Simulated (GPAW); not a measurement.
# Scissors correction to the electronic dielectric constant of cubic SrTiO₃ from one effective oscillator

The local-density approximation (LDA) makes the gap of SrTiO₃ too small and its electronic polarizability too large. A common remedy is the scissors correction, which moves all empty bands up by a fixed energy $\Delta$. Anyone who needs the refractive index of the crystal, for instance to model films grown on it, may ask how far the dielectric constant then falls, and whether the unshifted spectrum is enough to tell.

Here $\varepsilon(0)$ is the low-frequency limit of the electronic response with the ions held still. The soft polar mode, which makes the full static constant of this crystal very large, is left out. The starting structure of one or more of the runs came from the Crystallography Open Database.

| quantity | symbol | value | unit | origin |
| --- | --- | --- | --- | --- |
| origin of the cell | $\text{cell}$ | measured (diffraction) | – | structure |
| k-point mesh of the calculation | $\mathbf{k}$ | 10×10×10 | – | setting of the run |
| Lorentzian broadening of the spectrum | $\eta$ | 0.1 | eV | setting of the run |
| least direct gap on the mesh | $E_g^{dir}$ | 2.168 | eV | computed [1] |
| scissors shift | $\Delta$ | 1 | eV | chosen condition |
| static ε₁, unshifted, without local fields | $\varepsilon(0)$ | 6.0003 | – | computed [2] |
| photon energy below the edge | $E_b$ | 1.077 | eV | chosen condition |
| ε₁ there, unshifted | $\varepsilon(E_b)$ | 6.2718 | – | computed [2] |
| static ε₁, unshifted, with local fields (RPA) | $\varepsilon_{LF}(0)$ | 5.790 | – | computed [2] |

[1] Computed: GPAW 26.7.0, DFT, LDA, plane-wave PAW (GPAW data sets), scalar-relativistic, bands on a dense mesh at fixed density.

[2] Computed: GPAW 26.7.0, DFT, LDA, plane-wave PAW (GPAW data sets), scalar-relativistic, linear-response TDDFT, optical limit.

## A student's solution, containing one error

I replace the spectrum by one oscillator of energy $E_0$:

$$\varepsilon(E)-1=(\varepsilon(0)-1)\,\frac{E_0^2}{E_0^2-E^2}.$$

The values at zero and at $E_b$ fix $E_0$:

$$q=\frac{\varepsilon(0)-1}{\varepsilon(E_b)-1}=\frac{6.0003-1}{6.2718-1}=0.94850,$$

$$E_0=\frac{E_b}{\sqrt{1-q}}=\frac{1.077\ \text{eV}}{\sqrt{1-0.94850}}=4.75\ \text{eV}.$$

The shift raises the oscillator energy to $E_0+\Delta$. The ratio of the old energy to the new one is

$$f=\frac{E_0}{E_0+\Delta}=\frac{4.75\ \text{eV}}{4.75\ \text{eV}+1.000\ \text{eV}}=0.8261.$$

The orbitals do not change, so the momentum matrix elements stay fixed. Written with momentum elements, $\varepsilon(0)-1$ contains the inverse cube of the transition energy. Hence

$$\varepsilon_\Delta(0)=1+(6.0003-1)\times0.8261^3=3.819.$$

## The velocity is no longer the momentum over the mass

*Tutor's comments.* The first three results stand; the cube does not. The momentum elements between unchanged orbitals are indeed unchanged, but light couples to the velocity, which follows from the commutator of the Hamiltonian with $x$. The scissors operator acts differently on filled and empty states, so it is non-local and does not commute with $x$. It adds to the velocity, and $p_{cv}=im\omega_{cv}x_{cv}$ cannot be used with the shifted frequency and the old $p_{cv}$. What fixed orbitals do guarantee is fixed position elements.

The absorption spectrum shows the error without any arithmetic. In the length form, with Gaussian units and both spins counted,

$$\varepsilon_2(E)=\frac{8\pi^2e^2}{N_kV}\sum_{k,v,c}|\langle c|x|v\rangle|^2\,\delta(E_c-E_v-E).$$

A rigid shift moves this curve up in energy and keeps its height. The student's rule would lower the height as well.

## One power of the transition energy

Second-order perturbation theory in a uniform field, for independent electrons and without local fields, gives

$$\varepsilon(0)-1=\frac{16\pi e^2}{N_kV}\sum_{k,v,c}\frac{|\langle c|x|v\rangle|^2}{E_c-E_v}.$$

Only the denominators change, from $E_{cv}$ to $E_{cv}+\Delta$. Each transition's share is therefore scaled by $E_{cv}/(E_{cv}+\Delta)$. At photon energy $E$ the same share is multiplied by $E_{cv}^2/(E_{cv}^2-E^2)$, which is the source of the student's dispersion formula. The approximation is to give all transitions the one energy $E_0$:

$$\varepsilon_\Delta(0)=1+(\varepsilon(0)-1)f=1+(6.0003-1)\times0.8261=5.131.$$

Local fields, the response to the uneven charge density inside the cell, lower the unshifted constant to 5.790. Assuming that the same factor applies,

$$\varepsilon_{\Delta,LF}(0)=1+(5.790-1)\times0.8261=4.957.$$

Below the edge the refractive index is the square root of the dielectric constant, so its relative fall is

$$-\frac{\delta n}{n}=100\,\%\times\left(1-\sqrt{\frac{4.957}{5.790}}\right)=7.5\,\%.$$

## A floor set by the direct gap

No transition is scaled down more strongly than one at the edge. The gap of SrTiO₃ is indirect, but only vertical transitions enter here, so the least direct gap counts. With all the strength placed there,

$$\varepsilon_{\min}=1+\frac{(\varepsilon(0)-1)E_g^{dir}}{E_g^{dir}+\Delta}=1+\frac{(6.0003-1)\times2.168\ \text{eV}}{2.168\ \text{eV}+1.000\ \text{eV}}=4.422.$$

The student's 3.819 lies below this floor and could have been rejected on that ground alone.

| step | symbol | value | unit |
| --- | --- | --- | --- |
| ratio of the susceptibilities | $q$ | 0.94850 | – |
| oscillator energy | $E_0$ | 4.75 | eV |
| scaling factor | $f$ | 0.8261 | – |
| shifted dielectric constant, no local fields | $\varepsilon_\Delta(0)$ | 5.131 | – |
| shifted constant with local fields, same factor | $\varepsilon_{\Delta,LF}(0)$ | 4.957 | – |
| relative fall of the refractive index | $-\delta n/n$ | 7.5 | % |
| lower bound: all strength at the edge | $\varepsilon_{\min}$ | 4.422 | – |

## Against the shifted bands and the crystal

The first two references are linear-response calculations on LDA bands with the empty states shifted, without and with local fields. The third is an ellipsometric measurement on a commercial single crystal.

| quantity | this estimate | held against | unit | estimate less reference |
| --- | --- | --- | --- | --- |
| without local fields, against the sum over states with shifted bands | 5.131 | 5.257 (a) | – | −0.13 (−2.4 %) |
| with local fields, against the RPA calculation with shifted bands | 4.957 | 5.082 (a) | – | −0.12 (−2.5 %) |
| with local fields, against measurement (high-frequency dielectric constant from ellipsometry) | 4.957 | 5.1 (b) | – | −0.14 (−2.8 %) |

(a) Full calculation, as in [2].

(b) Measured: "Optical probe of ferroelectric order in bulk and thin film perovskite titanates" (2013, arXiv:1309.1245); ellipsometry; commercial single crystal; Temperature and photon energy of evaluation not stated in the passage; only very weak temperature dependence.

Both estimates lie about 2.5 % below their calculated references. For the fall itself the error is larger. With local fields the estimate gives a fall of about 0.83 and the full calculation about 0.71, so one oscillator exaggerates the fall by a little over a sixth.

The sign of this miss can be shown for the case without local fields. Let $u=1/E_{cv}$, and let angle brackets denote the average weighted by each transition's share of $\varepsilon(0)-1$. The exact factor is $\langle1/(1+\Delta u)\rangle$. Because this function is convex, the factor is at least $1/(1+\Delta\langle u\rangle)$. Weak dispersion, however, measures $1/E_0^2=\langle u^2\rangle$, and $\langle u^2\rangle\ge\langle u\rangle^2$. The fitted $E_0$ thus leans towards the low transitions, and the estimate falls too far.

As to size, raising $E_0$ by 1 eV would raise the estimate by a little over 0.1, so the miss corresponds to an oscillator energy about 1 eV too low. The common factor for local fields adds no visible error: they lower the shifted constant by about 0.17 both in the estimate and in the full calculation.

The measured value calls for more caution. The full calculation agrees with it within its rounding, but $\Delta$ was chosen, not computed as a self-energy. Half an electronvolt more would lower the estimate by about 0.3. The missing electron–hole attraction would act the other way and raise the constant. The agreement may therefore rest on cancelling errors. The photon energy of the measurement is also not stated, and the unshifted $\varepsilon_1$ already rises by about 0.27 between zero and 1.077 eV, more than the estimate's distance from experiment.

## What the miss says about SrTiO₃

For a single sharp absorption line the estimate without local fields would be exact. Its miss therefore reflects a spread of the oscillator strength in energy. The fitted $E_0$ is already more than twice the least direct gap, and the energy that would reproduce the shifted calculation is higher still. The electronic polarizability of SrTiO₃ thus comes mostly from transitions well above the edge.

This fits the known order of the bands. Transitions from oxygen 2p states lead first to the lower titanium 3d bands, then to the upper 3d bands and to strontium states. How much each group contributes is not separated here. Because so much of the strength lies high, a shift of nearly half the direct gap lowers the dielectric constant only moderately: by about 0.83 in the one-oscillator estimate with local fields, and by about 0.71 in the full calculation, where every transition has its own energy. The dispersion of the unshifted spectrum is thus enough to give the shifted constant to about 2.5 %, but it overstates the fall itself.

Wall times in the study that this comes from, which may hold more runs than are used here (GPAW, LDA, SrTiO3, 5 atoms, cutoff 450 eV), all on 1 thread of Intel Xeon 6975P-C (Granite Rapids), shared host:

| run | k-mesh | local-field cutoff | runs | wall time |
| --- | --- | --- | --- | --- |
| SCF | 6×6×6 | – | 1 | 6.4 s |
| states at fixed density | 10×10×10 | – | 1 | 25 s |
| dielectric function | 10×10×10 | 60 eV | 2 | 8.1 to 8.7 s each |

Each time is that of one step. Some steps read the files of earlier runs, which need not all be listed here.
